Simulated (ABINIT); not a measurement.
Planning a run of ABINIT 10.8.3 on HgS (Cinnabar). The input:

```
acell 3*1.0 Angstrom
rprim 
  4.145000000008 -0.000000000002 0.000000000000
  -2.072500000002 3.589675298694 0.000000000000
  0.000000000000 0.000000000000 9.496000000000
ntypat 2
znucl 80 16
natom 6
typat 1 1 1 2 2 2
xred 
  0.719800000000 0.000000000000 0.666666666667
  0.000000000000 0.719800000000 0.333333333333
  0.280200000000 0.280200000000 0.000000000000
  0.488900000000 0.000000000000 0.166666666667
  0.000000000000 0.488900000000 0.833333333333
  0.511100000000 0.511100000000 0.500000000000
pp_dirpath "pseudos"
pseudos "Hg.upf, S.upf"
ecut 29
ngkpt 3 3 2
nshiftk 1
shiftk 0 0 0
kptopt 1
chksymbreak 0
istwfk *1
occopt 1
irdwfk 1
optdriver 4
nband 340
gwcalctyp 0
ecutsigx 29
symsigma 1
nkptgw 1
kptgw 
  0.0000000000 0.0000000000 0.0000000000
bdgw 
  38 42
ecuteps 5.6
irdscr 1
ppmodel 1
indata_prefix "in"
outdata_prefix "out"
tmpdata_prefix "tmp"
```

```sh
OMP_NUM_THREADS=1 mpirun -n 16 abinit run.abi > log
```

**Question.** How long will it take on 16 MPI ranks of Arm Neoverse V1, shared host, and how much memory?

It took 15 s; on shared hardware allow 7.7 s to 31 s. Peak host memory was 5.0 GiB.

[Paths, hosts, dates, memory and timing lines, banners, echoed tables and standing remarks are left out of the program output.]

[Logs are printed without paths, hosts, clocks, repeated set-up lines and the standing remarks that a program may print on its own settings, such as how far it seeks lower states.]

[Runs of the session that timed out or met a known fault of the program may be left out.]

[Hosts, paths, dates, database ids (printed as entryN), source tags and the programs' standing remarks are cut or masked in the printed files.]

[G0W0 gaps are taken among the corrected bands and points alone; a level outside them can change the order at an edge.]

[Where the unnamed code stands beside ABINIT at settings called matched, ABINIT's density can come from a denser mesh and the files from another edition; pairs whose starting gaps differed by over 0.03 eV were left out, so agreement reads better than it is.]
